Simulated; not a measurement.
## Bands by layer and vacuum level of monolayer Ti2PTe2

Wanted: the bands by layer, the work function or ionisation potential, and valence spectra of monolayer Ti2PTe2.

Method: DFT, r2SCAN, plane-wave PAW, default files, scalar-relativistic, in the first sound run; inputs show where later runs differ.

This is a report of a sequence of runs, with most program output left out.

### 1. The structure

Symmetry: R-3m, No. 166, trigonal system. The conventional cell has a = 3.650 Å, b = 3.650 Å, c = 29.833 Å, α = 90.00°, β = 90.00°, γ = 120.00°. Nearest to Te lie 3 Ti at 2.78 Å. Nearest to Ti lie 3 P at 2.49 Å and 3 Te at 2.78 Å. Nearest to P lie 6 Ti at 2.49 Å. Farther neighbours and most contacts between anions are not listed.

### 2. The crystal that the slab is cut from

The crystal itself, as given and without relaxation, is the reference for what the surface changes.

Contents of input.yaml:

```yaml
crystal:
  lattice:
    - [1.8251794314, 1.053767836, 9.9444565052]
    - [-1.8251794314, 1.053767836, 9.9444565052]
    - [0.0, -2.107535672, 9.9444565052]
  atoms:
    - { symbol: Te, position: [0.77174725, 0.77174725, 0.77174725] }
    - { symbol: Te, position: [0.22825275, 0.22825275, 0.22825275] }
    - { symbol: Ti, position: [0.37783737, 0.37783737, 0.37783737] }
    - { symbol: Ti, position: [0.62216263, 0.62216263, 0.62216263] }
    - { symbol: P, position: [0.0, 0.0, 0.0] }
kpoints:
  mp_grid: { grid: [12, 12, 12] }
scf:
  occupations: { method: fermi_dirac, width: 0.05 }
  n_extra_bands: 12
hamiltonian:
  xc: r2scan
  pseudopotentials: { kind: paw }
output:
  forces: true
  stress: true
  efg: { contact_densities: true }
  dos:
    projected: true
    de: 0.05
    e_range: [-30, 12]
    nscf_kmesh: { grid: [18, 18, 18] }
```

Command:

```console
$ dft run input.yaml --threads 4 --pin off --max-ram 12288MiB --backend cpu --events-out ev --progress --plain --runs-dir out
```

Run time: 79 s. Hardware: 4 threads of Arm Neoverse V2, shared host; peak memory 1.9 GiB.

Numbers from this step:

| Item | Value |
| --- | --- |
| free energy | -19762.7461 eV |
| energy at zero smearing | -19762.7376 eV |
| smearing term TS | 0.01689 eV |
| Fermi energy | 10.34 eV |
| symmetry operations | 12 |
| pressure | -0.01840 GPa |
| zero of energy | Fermi level |
| share of occupied states in no projected shell | 0.0127 of the occupied states in the window |
| DOS at the Fermi level | 1.986 states/eV/cell |

The spectra weight each projected shell by its atomic cross section (Dirac–Hartree–Slater) and angular factor, for linear light with the analyser at 54.7° from the polarisation. Broadening, on top of any smearing of the DOS itself: a Gaussian of 0.15 eV and a Lorentzian of 0.2 eV plus 0.03 times the binding energy (full widths), Fermi edge at 300 K. Curves are cut 10 eV under the photon energy, above any shell that the free atom's threshold puts out of reach, or at the lower edge of the window: 11.2 eV at 21.2 eV, 14.6 eV at 60 eV, 14.6 eV at 1253.6 eV, 14.6 eV at 1486.7 eV and 14.6 eV at 8047.8 eV. Dipole terms alone, which is rough above 3 keV; no background, satellites or final-state effects.

Share of each shell in the spectrum's area (%), by photon energy:

```tsv
shell	21.2 eV	60 eV	1253.6 eV	1486.7 eV	8047.8 eV
Te 5s	0.3	2.6	26.9	28.2	45.8
Te 5p	41.2	4.9	46.7	48.5	45.2
Ti 4s	0.2	0.6	2.4	2.4	2.0
Ti 3d	52.6	81.4	6.7	5.0	0.2
P 3s	0.2	3.0	10.5	10.2	6.0
P 3p	5.4	7.5	6.7	5.6	0.7
```

At the Fermi level the DOS is 1.99 states/eV a cell, and on the broadened curves Ti 3d holds 72 % of the total there.

### 3. Relaxing the atoms

System of this step: Ti2Te2P. The cell holds 5 atoms: 2 Te, 2 Ti and 1 P. Its edges and angles: a = 3.650 Å, b = 3.650 Å, c = 21.270 Å, α = 90.0°, β = 90.0°, γ = 120.0°. It derives from Ti2Te2P. How the cell was made: sheets cut from a layered crystal; 1 sheet. Regions: L1, 1 atom (1 Te); L2, 1 atom (1 Ti); L3, 1 atom (1 P); in, 1 atom (1 Ti); rest, 1 atom (1 Te). Vacuum lies along c.

The cut or typed positions aren't at rest, and spectra shift with geometry, so the relaxation comes first. A dispersion term is on.

Contents of input.yaml:

```yaml
crystal:
  lattice:
    - [3.650358863, 0.0, 0.0]
    - [-1.825179431, 3.161303508, 0.0]
    - [0.0, 0.0, 21.269815743]
  atoms:
    - { symbol: Te, position: [0.333333333, 0.666666667, 0.647387637] }
    - { symbol: Ti, position: [0.0, 0.0, 0.562422044] }
    - { symbol: P, position: [0.666666667, 0.333333333, 0.5] }
    - { symbol: Ti, position: [0.333333333, 0.666666667, 0.437577956] }
    - { symbol: Te, position: [0.0, 0.0, 0.352612363] }
kpoints:
  mp_grid: { grid: [12, 12, 1] }
scf:
  occupations: { method: fermi_dirac, width: 0.05 }
  n_extra_bands: 8
hamiltonian:
  xc: r2scan
  pseudopotentials: { kind: paw }
  dispersion: d3bj
output:
  forces: true
  write_potential: true
  volumetric_format: []
relax:
  f_tol: 0.03
  max_steps: 45
```

Wall time 23 s (4 threads); peak memory 1.2 GiB; 88 s of CPU time.

Relaxation path:

```tsv
step	energy less that of the first step (eV)	largest force component (eV/Å)
1	0.0000	0.0760
2	-0.0003	0.0971
3	-0.0017	0.0119
```

The run keeps the 12 symmetry operations that it works with, so distortions that break them were not tested.

The atoms that moved most (Å):

```tsv
atom	dx	dy	dz	length
Te5	0.000	0.000	0.016	0.016
Te1	0.000	0.000	-0.016	0.016
Ti4	0.000	0.000	0.012	0.012
Ti2	0.000	0.000	-0.012	0.012
```

Final coordinates:

```xyz
5
Lattice="3.6504 0.0000 0.0000 -1.8252 3.1613 0.0000 0.0000 0.0000 21.2698" Properties=species:S:1:pos:R:3
Te    0.0000    2.1075   13.7542
Ti    0.0000    0.0000   11.9511
P     1.8252    1.0538   10.6349
Ti    0.0000    2.1075    9.3187
Te    0.0000    0.0000    7.5156
```

Numbers from this step:

| Item | Value |
| --- | --- |
| free energy | -19763.6073 eV |
| energy at zero smearing | -19763.5987 eV |
| smearing term TS | 0.01710 eV |
| Fermi energy | 2.148 eV |
| work function, upper face | 5.035 eV |
| work function, lower face | 5.035 eV |

The relaxation ends 0.3 meV an atom lower, with a largest force component of 0.012 eV/Å.

### 4. Layer-resolved bands, DOS and potential

The main run: bands along the zone's path, the projected DOS and the planar potential.

Contents of input.yaml:

```yaml
crystal:
  lattice:
    - [3.6503588628, -3.0e-10, 0.0]
    - [-1.8251794312, 3.1613035083, 0.0]
    - [0.0, 0.0, 21.269815743]
  atoms:
    - { symbol: Te, position: [0.3333333333, 0.6666666667, 0.6466522337] }
    - { symbol: Ti, position: [0.0, 0.0, 0.5618806496] }
    - { symbol: P, position: [0.6666666667, 0.3333333333, 0.5] }
    - { symbol: Ti, position: [0.3333333333, 0.6666666667, 0.4381193504] }
    - { symbol: Te, position: [0.0, 0.0, 0.3533477663] }
kpoints:
  mp_grid: { grid: [12, 12, 1] }
scf:
  occupations: { method: fermi_dirac, width: 0.05 }
  n_extra_bands: 8
hamiltonian:
  xc: r2scan
  pseudopotentials: { kind: paw }
output:
  forces: true
  write_potential: true
  volumetric_format: []
  efg: { contact_densities: true }
  dos:
    projected: true
    de: 0.05
    e_range: [-30, 12]
    method: { smearing: { sigma: 0.15, scheme: gaussian } }
  eigenstates:
    kpoints:
      - [0.33333333, 0.33333333, 0.0]
      - [0.31666667, 0.31666667, 0.0]
      - [0.3, 0.3, 0.0]
      - [0.28333333, 0.28333333, 0.0]
      - [0.26666667, 0.26666667, 0.0]
      - [0.25, 0.25, 0.0]
      # [... 40 more points ...]
      - [0.36666667, 0.26666667, 0.0]
      - [0.35, 0.3, 0.0]
    e_range: [-8.0, 4.0]
    unfold:
      supercell_matrix: [[1, 0, 0], [0, 1, 0], [0, 0, 1]]
      layers:
        axis: 3
        edges: [0.165287, 0.442416, 0.442516, 0.557484, 0.557584, 0.834712]
```

It took 16 s on 4 threads; peak memory 1.2 GiB.

Numbers from this step:

```
free energy                                    : -19762.6786 eV
energy at zero smearing                        : -19762.6701 eV
share of occupied states in no projected shell : 0.013 of the occupied states in the window
DOS at the Fermi level                         : 2.071 states/eV/cell
```

A(k,E), total over k along the path and E. Zero: Fermi level.

Ten even steps from '0' (0.02 eV⁻¹) to '9' (5.25 eV⁻¹), each cell a mean:
```
445532224675457653333333332454
655579877533333567776666778666
578877765556665445568899999965
852111124677777765544322222368
135654333312221111100000000231
000012333335554320000000002200
000000001465456555411000221000
000000147866666865566666200000
000002764213332133543344520000
112368322220002222123333365211
655763345310000254333311126656
346411342233333324411133334543
664336633336764333664566543366
422364101220002210034100123224
445432122100000022113310011344
333323541000000003532355665543
533321002221011221022000000135
000000000012221000001210122210
000000000000000000000012210000
000000000000000000000000000000
000000000000000000000000000000
000000000000000000000000000000
```
Columns: k along the path (Å⁻¹) from 0 to 2.71; rows upwards: E (eV) from -7.7 to 2.65.

A(k,E), top over k along the path and E. Zero: Fermi level.

Ten even steps from '0' (0.01 eV⁻¹) to '9' (1.77 eV⁻¹), each cell a mean:
```
344421224676467653333333322353
654568777532223567765555667556
568776665456665445567888899864
752111123577877655444322112357
124554333212221111100000000121
000012333334443310000000002100
000000001464345555411000220000
000000158977777976577776300000
000003875213332134544445730000
123489433230002323134444486321
766984456310000265443321138877
347511442233333224410134444643
775347521124442112552333322477
532353000120001100045100011135
444322111000000011013410011344
123311320000000002322467776432
111100002210001221011001100011
000000000011221000000110011100
000000000000000000000011100000
000000000000000000000000000000
000000000000000000000000000000
000000000000000000000000000000
```
Columns: k along the path (Å⁻¹) from 0 to 2.71; rows upwards: E (eV) from -7.7 to 2.65.

A(k,E), middle over k along the path and E. Zero: Fermi level.

Ten even steps from '0' (0.01 eV⁻¹) to '9' (2.07 eV⁻¹), each cell a mean:
```
445542224553235543333333322454
655579875423333456665667788656
578876665445455445567899999965
962111123566666655544322212369
135654333212221111100000000231
000012333335754310000000002200
000000001366566444310000121000
000000024544444543344443100000
000001332112221112221112200000
001123111120001110011111121100
222321123200000132112210012222
332100121233233223211123222233
222223665569996555676899953222
111265211331013410012111155211
235533234100000143121100001432
454335851000000015842233333564
976652012321112331143000000159
011000000012221000002521134420
000000000000000000000034421000
000000000000000000000000000000
000000000000000000000000000000
000000000000000000000000000000
```
Columns: k along the path (Å⁻¹) from 0 to 2.71; rows upwards: E (eV) from -7.7 to 2.65.

Peaks of A(k,E) at the labelled points: for each region the eleven nearest the zero at most, each over 6 % of that point's highest, and the highest may be left out; weight and spread sum the levels within three half widths or 0.3 eV, so near peaks share levels. Peaks of the spectral function, the first 40 of 87 rows:

```tsv
point	weight on	E (eV)	A (1/eV)	weight near the peak	rms spread of levels (eV)
K	total	-5	6.475	2	0
K	total	-4.34	3.532	1	0
K	total	-3.86	3.659	1	0
K	total	-3.38	6.648	2	0
K	total	-2.74	3.593	1	0
K	total	-2.18	6.549	2	0
K	total	1	9.239	3	0.024
K	total	1.74	7.019	3	0.127
K	total	2	4.251	3	0.127
K	total	2.52	3.717	1	0
K	top	-5	0.793	0.233	0
K	top	-4.34	1.271	0.365	0
K	top	-3.86	1.657	0.465	0
K	top	-3.38	2.9	0.879	0
K	top	-2.74	1.025	0.268	0
K	top	-2.18	2.77	0.852	0
K	top	1	2.669	0.867	0.024
K	top	1.74	2.228	0.952	0.127
K	top	2	1.336	0.952	0.127
K	top	2.52	1.167	0.319	0
K	middle	-5	4.887	1.533	0
K	middle	-4.36	0.99	0.27	0
K	middle	-3.86	0.345	0.071	0
K	middle	-3.38	0.847	0.241	0
K	middle	-2.74	1.541	0.464	0
K	middle	-2.18	1.005	0.295	0
K	middle	1	3.885	1.261	0.023
K	middle	1.74	2.548	1.09	0.128
K	middle	2	1.573	1.09	0.128
K	middle	2.52	1.377	0.361	0
Γ	total	-5.48	3.204	1	0
Γ	total	-3.12	7.708	3	0.059
Γ	total	-1.24	3.68	1	0
Γ	total	-0.84	6.728	2	0
Γ	total	-0.12	6.747	2	0
Γ	total	0.34	3.716	1	0
Γ	total	1.08	7.134	2	0
Γ	total	1.38	7.149	4	0.151
Γ	total	2.14	3.554	1	0
Γ	top	-5.48	0.905	0.282	0
```

The DOS has structure finer than the step of the table below, so its rows give means over 0.5 eV, whole bins alone (the curve runs from -14.9 to 2.62 eV). Peaks (eV: height): total -10.78: 5.67, -4.58: 5.66, -3.17: 7.07, 1.52: 9.66; Te 5p -4.58: 2.42, -3.17: 2.09, -1.88: 3.40, -1.38: 2.35; Ti 3d -3.17: 2.32, 1.52: 8.03; P 3p -4.47: 1.98, -3.17: 2.48, 2.02: 0.358; Te 5s -10.78: 4.29.

* holds the states left over by the projection beside any projected weight of its own. The DOS by E, zero at the Fermi level; means over each step; 7 of 8 lines; values in states/eV/cell:

```tsv
E (eV)	total	Te 5p	Ti 3d	P 3p	Te 5s	P 3s	Ti 4s
-14.0	0	0	0	0	0	0	0
-13.5	0.00182	1.2e-5	0	0	5.5e-4	3.5e-4	9.0e-4
-13.0	0.301	0.00347	2.3e-4	6.7e-4	0.0908	0.0617	0.143
-12.5	0.768	0.0153	0.00326	0.00677	0.301	0.149	0.289
-12.0	1.38	0.0422	0.0208	0.0189	0.717	0.225	0.345
-11.5	2.36	0.0731	0.111	0.0246	1.14	0.694	0.293
-11.0	5.04	0.0987	0.465	0.0228	2.71	1.54	0.165
-10.5	2.14	0.0259	0.160	0.00934	1.78	0.135	0.0221
-10.0	0.00381	3.2e-5	2.6e-4	1.8e-5	0.00344	1.9e-5	1.5e-5
-9.5	0	0	0	0	0	0	0
-9.0	0	0	0	0	0	0	0
-8.5	0	0	0	0	0	0	0
-8.0	0	0	0	0	0	0	0
-7.5	0	0	0	0	0	0	0
-7.0	0	0	0	0	0	0	0
-6.5	9.6e-4	1.7e-4	1.6e-4	4.2e-4	1.6e-5	0	2.0e-4
-6.0	0.424	0.0674	0.0694	0.193	0.00848	0.00165	0.0808
-5.5	1.52	0.209	0.263	0.733	0.0485	0.0142	0.230
-5.0	2.03	0.407	0.358	0.931	0.0744	0.0252	0.207
-4.5	4.55	1.83	0.641	1.59	0.104	0.0264	0.263
-4.0	2.29	1.01	0.484	0.653	0.0262	0.0180	0.0509
-3.5	4.11	1.41	1.22	1.33	0.0271	0.0127	0.0312
-3.0	3.98	1.52	1.22	1.11	0.0280	0.0118	0.0273
-2.5	4.24	2.49	1.20	0.323	0.0704	0.0191	0.0395
-2.0	4.83	3.10	1.13	0.312	0.127	0.0174	0.0542
-1.5	3.68	2.17	1.13	0.196	0.0552	0.0147	0.0374
-1.0	3.34	1.56	1.52	0.112	0.0286	0.0123	0.0201
-0.5	2.16	0.733	1.23	0.101	0.00755	0.00441	0.00710
0.0	1.98	0.371	1.44	0.0686	0.00560	0.00511	0.00790
0.5	1.89	0.289	1.47	0.0618	0.00303	0.00231	0.00723
1.0	3.69	0.410	3.09	0.0819	0.00803	0.00793	0.0118
1.5	8.75	0.945	7.28	0.202	0.0542	0.00780	0.0873
2.0	7.92	1.35	5.87	0.312	0.0631	0.00502	0.142
```

This run's widths, added to any smearing of the DOS itself: Gaussian 0.2 eV, Lorentzian 0.05 eV. Intensity against binding energy, zero at the Fermi level; values in % of the maximum within 13 eV:

```tsv
binding energy (eV)	21.2 eV	40.8 eV	150 eV	1486.7 eV	5950 eV
-1	0.367	0.418	0.354	0.161	0.104
0	17.3	28.5	24.4	4.29	2.28
1	65.2	74.2	60.0	27.2	17.6
2	97.0	71.7	54.5	54.8	38.0
3	61.6	59.5	55.6	29.1	17.8
4	38.6	30.6	28.9	20.9	13.3
5	20.1	20.0	25.7	12.1	7.14
6	4.11	4.06	5.23	2.51	1.44
7	0.214	0.207	0.232	0.167	0.120
8	0.122	0.134	0.161	0.153	0.126
9	0.0944	0.140	0.200	0.250	0.228
10	0.168	0.422	0.744	1.15	1.14
11	13.7	38.8	65.9	92.6	82.5
12	-	6.02	13.3	24.4	23.0
13	-	1.13	2.48	4.47	3.84
14	-	0.0632	0.104	0.153	0.138
```

Maxima picked by a test of local sharpness, so broad peaks and shoulders can be missing; peaks within 0.45 eV of a curve's cut are left out. Valence peaks, by row:

```tsv
photon energy (eV)	binding energy (eV)	height (% of the maximum within 13 eV)	main shell	its share (%)
21.2	4.55	71.33	Te 5p	68.37
21.2	3.95	39.26	Te 5p	65.16
21.2	3.2	92.96	Te 5p	48.17
21.2	2.2	100	Te 5p	73.65
21.2	2	97.01	Te 5p	75.94
21.2	1.35	78.67	Te 5p	65.82
21.2	0.9	67.54	Te 5p	53.51
21.2	0.4	41.02	Ti 3d	61.36
40.8	11	39.22	Ti 3d	50.19
40.8	4.5	49.84	Ti 3d	57
40.8	3.2	100	Ti 3d	79.87
40.8	2.25	79.04	Ti 3d	67.92
40.8	1.3	73.96	Ti 3d	76.97
40.8	0.9	78.1	Ti 3d	84.12
40.8	0.35	59.47	Ti 3d	91.65
150	10.95	66.94	Te 5s	41.95
150	5.3	26.12	Ti 3d	47.05
150	4.5	53.8	Ti 3d	45.87
150	3.25	100	Ti 3d	69.38
150	2.25	61.01	Ti 3d	76.44
150	1.3	58.01	Ti 3d	85.24
150	0.9	63.57	Ti 3d	89.76
150	0.35	50.48	Ti 3d	93.8
1487	10.85	100	Te 5s	76.36
1487	4.55	43.43	Te 5p	73.89
1487	4	21.1	Te 5p	81.11
1487	3.2	40.04	Te 5p	73.58
1487	2.2	55.02	Te 5p	88.07
1487	1.95	55.07	Te 5p	88.38
1487	1.4	38.9	Te 5p	88.91
1487	0.9	27.74	Te 5p	85.72
5950	10.8	100	Te 5s	90.2
5950	4.55	27.64	Te 5p	81.75
5950	3.2	22.68	Te 5p	91.48
5950	2.2	37.87	Te 5p	90.11
5950	1.95	38.17	Te 5p	89.81
5950	1.4	26.11	Te 5p	93.29
```

From the Fermi level. Table of planar mean, electrostatic potential by z:

z (Å), planar mean, electrostatic potential (eV) and a bar from the least value:
```
      0.0        5.0 ##############################
      0.5        5.0 ##############################
      1.0        5.0 ##############################
      1.5        5.0 ##############################
      2.0        5.0 ##############################
      2.5        5.0 ##############################
      3.0        5.0 ##############################
      3.5        5.0 ##############################
      4.0        5.0 ##############################
      4.5        5.0 ##############################
      5.0        5.0 ##############################
      5.5        4.8 ##############################
      6.0        4.2 ############################
      6.5        1.3 #######################
      7.0       -2.2 ###############
      7.5        0.7 #####################
      8.0       -3.2 #############
      8.5       -3.6 #############
      9.0       -6.8 ######
      9.5       -8.0 ####
     10.0       -7.2 #####
     10.5       -9.8 
     11.0       -8.5 ###
     11.5       -7.3 #####
     12.0       -8.0 ####
     12.5       -5.0 ##########
     13.0       -4.0 ############
     13.5       -0.9 ##################
     14.0       -0.4 ###################
     14.5       -1.7 ################
     15.0        3.2 ##########################
     15.5        4.6 #############################
     16.0        4.9 ##############################
     16.5        5.0 ##############################
     17.0        5.0 ##############################
     17.5        5.0 ##############################
     18.0        5.0 ##############################
     18.5        5.0 ##############################
     19.0        5.0 ##############################
     19.5        5.0 ##############################
     20.0        5.0 ##############################
     20.5        5.0 ##############################
     21.0        5.0 ##############################
```

The intensity has structure finer than the step of the table below, so its rows give means over 0.5 eV, whole bins alone (the curve runs from -14.9 to 1.43 eV). Peaks (eV: height): Ti L-alpha -10.97: 25.5, -3.27: 99.4, -0.97: 99.6; P K-beta -4.58: 98.5, -3.38: 99.7; P K-beta, E along x -3.38: 111; P K-beta, E along y -3.38: 111; P K-beta, E along z -4.58: 132, -3.17: 80.8.

Shapes are the site's partial DOS without matrix elements, which overweights lines from ligand s bands. Table of intensity by emission energy less the core level's binding energy, zero at the Fermi level; means over each step; values in % of the unpolarised maximum:

```tsv
emission energy less the core level's binding energy (eV)	Ti L-alpha	P K-beta	P K-beta, E along x	P K-beta, E along y	P K-beta, E along z	P L2,3
-14.5	0.187	0.310	0.309	0.309	0.313	0.0597
-14.0	0.230	0.361	0.357	0.357	0.366	0.0959
-13.5	0.303	0.446	0.441	0.441	0.456	0.548
-13.0	0.471	0.653	0.640	0.640	0.679	4.65
-12.5	1.04	1.15	1.04	1.04	1.39	10.6
-12.0	3.11	1.83	1.57	1.57	2.34	18.5
-11.5	11.3	2.25	2.06	2.06	2.64	55.4
-11.0	23.5	2.17	2.07	2.07	2.38	85.9
-10.5	13.3	1.60	1.58	1.58	1.65	21.3
-10.0	2.56	1.17	1.19	1.19	1.14	0.995
-9.5	0.896	1.18	1.21	1.21	1.13	0.212
-9.0	0.670	1.38	1.43	1.43	1.29	0.116
-8.5	0.644	1.73	1.80	1.80	1.58	0.0754
-8.0	0.709	2.28	2.39	2.39	2.04	0.0538
-7.5	0.863	3.22	3.44	3.44	2.76	0.0413
-7.0	1.18	5.12	5.64	5.64	4.07	0.0343
-6.5	2.30	10.6	12.4	12.4	6.96	0.0390
-6.0	7.94	27.8	34.0	34.0	15.5	0.222
-5.5	19.1	56.9	65.4	65.4	40.0	1.01
-5.0	29.8	82.7	80.0	80.0	88.1	1.73
-4.5	40.8	95.7	81.2	81.2	125	1.77
-4.0	46.5	83.7	85.4	85.4	80.4	1.33
-3.5	81.4	94.3	106	106	70.7	0.945
-3.0	88.5	79.7	82.7	82.7	73.6	0.928
-2.5	82.3	43.4	39.1	39.1	52.0	1.28
-2.0	82.0	30.2	23.4	23.4	43.6	1.19
-1.5	85.1	21.1	15.0	15.0	33.3	1.04
-1.0	97.7	14.1	11.2	11.2	19.9	0.846
-0.5	86.0	10.2	10.1	10.1	10.1	0.391
0.0	48.1	5.87	6.24	6.24	4.75	0.154
0.5	10.1	2.88	2.88	2.88	2.68	0.0212
1.0	3.05	1.79	1.74	1.74	1.84	0.00682
```

Shapes are the site's partial DOS without matrix elements, which overweights lines from ligand s bands. Emission peaks, by row:

```tsv
line	energy (eV)	height (%)
Ti L-alpha	-10.95	25.59
Ti L-alpha	-4.4	42.4
Ti L-alpha	-3.25	100
Ti L-alpha	-2.3	86.64
Ti L-alpha	-1	99.71
P K-beta	-4.55	98.62
P K-beta	-3.35	100
P K-beta, E along x	-4.7	82.24
P K-beta, E along x	-3.4	111.3
P K-beta, E along y	-4.7	82.24
P K-beta, E along y	-3.4	111.3
P K-beta, E along z	-4.55	132.3
P K-beta, E along z	-3.2	80.93
P L2,3	-11.1	100
```

Recipe: projected DOS times atomic cross section and asymmetry factor (linear light, 30° from the polarisation), occupied states only, Fermi edge at 300 K, a Lorentzian width of 0.05 eV growing by 0 eV per eV of binding energy, and a resolution of 0.2 eV. Each atom is damped by exp[−depth/(λ cos θ)], θ = 60° from the normal, λ from the universal curve. Curves are cut 10 eV under the photon energy, above any shell that the free atom's threshold puts out of reach, or at the lower edge of the window: 11.2 eV at 21.2 eV, 14.9 eV at 40.8 eV, 14.9 eV at 150 eV, 14.9 eV at 1486.7 eV and 14.9 eV at 5950 eV. A star in tables and legends marks shells that hold the states left over by the projection (1.3 % of the filled ones), a stand-in for orbitals that the files don't project on. Matrix elements of the solid and inelastic losses aren't modelled, nor non-dipole terms, which matter above 3 keV.

(Part 1 of 2 ends here.)

[Logs are printed without paths, hosts, clocks, repeated set-up lines and the standing remarks that a program may print on its own settings, such as how far it seeks lower states.]

[Hosts, paths, dates, database ids (printed as entryN), source tags and the programs' standing remarks are cut or masked in the printed files.]

[Maps of the electrostatic potential energy from the program leave out the sawtooth potential of an applied field or a dipole correction, so their vacuum need not be flat; work functions include it.]
